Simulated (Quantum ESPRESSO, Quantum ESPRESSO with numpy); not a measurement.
# HfO2: gap against imposed strain, fitted and tested on a withheld row

System: HfO2, 1 Hf and 2 O in the cell. From the study “HfO2 under uniaxial strain along [110]”.

Method: DFT PBEsol, scalar-relativistic, plane waves, GBRV ultrasoft pseudopotentials (Quantum ESPRESSO 7.5). Settings shared by all rows: cutoff 45 Ry, 6×6×6 k-mesh. Under compression the gap changes by -1 meV for each per cent of compression (line through 5 points, worst residual 0 meV). Under tension the gap changes by -26 meV for each per cent of tension (line through 5 points, worst residual 0 meV). Semilocal functionals usually give gaps that are too small, and light masses that are too light along with them. Spin–orbit coupling is left out, which can shift and split bands of the heavier elements.

Strain along [110] imposed, the two axes across it free; first free axis [1-10], second [001].

Computed values, one withheld:

```tsv
imposed strain	gap (eV)
-0.02	3.7717
-0.015	3.7719
-0.01	3.7722
-0.005	3.7726
0	?
0.005	3.7604
0.01	3.7475
0.015	3.7345
0.02	3.7215
```

Choose a law, fit it, and give the withheld gap (imposed strain = 0).

**Law.** Strain of this kind splits degenerate edges, and another branch bounds the gap on each side of zero, so two straight lines meet in a kink at x = 0, where x is the imposed strain. In symbols, E_g = c0 + c1 min(x, 0) + c2 max(x, 0), with gap in eV.

**Fit.** Least squares on 8 rows gives c0 = 3.77313, c1 = 0.078333 and c2 = -2.57567.

```tsv
imposed strain	computed	fit	computed − fit
-0.02	3.7717	3.77156	0.00014
-0.015	3.7719	3.77196	-0.00006
-0.01	3.7722	3.77235	-0.00015
-0.005	3.7726	3.77274	-0.00014
0.005	3.7604	3.76025	0.00015
0.01	3.7475	3.74737	0.00013
0.015	3.7345	3.73449	0.00001
0.02	3.7215	3.72162	-0.00012
```

The gap moves by -0.783 meV for each per cent of compression and by -25.8 meV for each per cent of tension.

**Prediction.** At imposed strain = 0 the law predicts 3.77313 eV. The computed value is 3.7730 eV, 0.00013 below the prediction (under 0.1 % of it). The row lies between fitted rows, so this is an interpolation. The miss is about equal to the rms residual of the fit, 0.00012.

Measured cost of this study's runs, whether or not they are used above (Quantum ESPRESSO's pw.x, PBEsol, HfO2, 3 atoms, cutoff 45 Ry), all on 4 MPI ranks of Arm Neoverse V1, shared host:

| run | k-mesh | dense mesh | runs | wall time |
| --- | --- | --- | --- | --- |
| SCF | 6×6×6 | – | 3 | 3.4 to 4.9 s each |
| cell relaxation | 6×6×6 | – | 1 | 18 s |
| relaxation of atoms | 6×6×6 | – | 19 | 6.3 to 20 s each |
| states at fixed density | 8×8×8 | 8×8×8 | 9 | 5.1 to 5.3 s each |
| bands at fixed density | – | – | 18 | 3.4 to 15 s each |

Each time is that of one step. Some steps read the files of earlier runs, which need not all be listed here.

[Launcher and loader lines and one remark on files are left out of these logs.]

[Logs are printed without paths, hosts, clocks, repeated set-up lines and the standing remarks that a program may print on its own settings, such as how far it seeks lower states.]

[Hosts, paths, dates, database ids (printed as entryN), source tags and the programs' standing remarks are cut or masked in the printed files.]
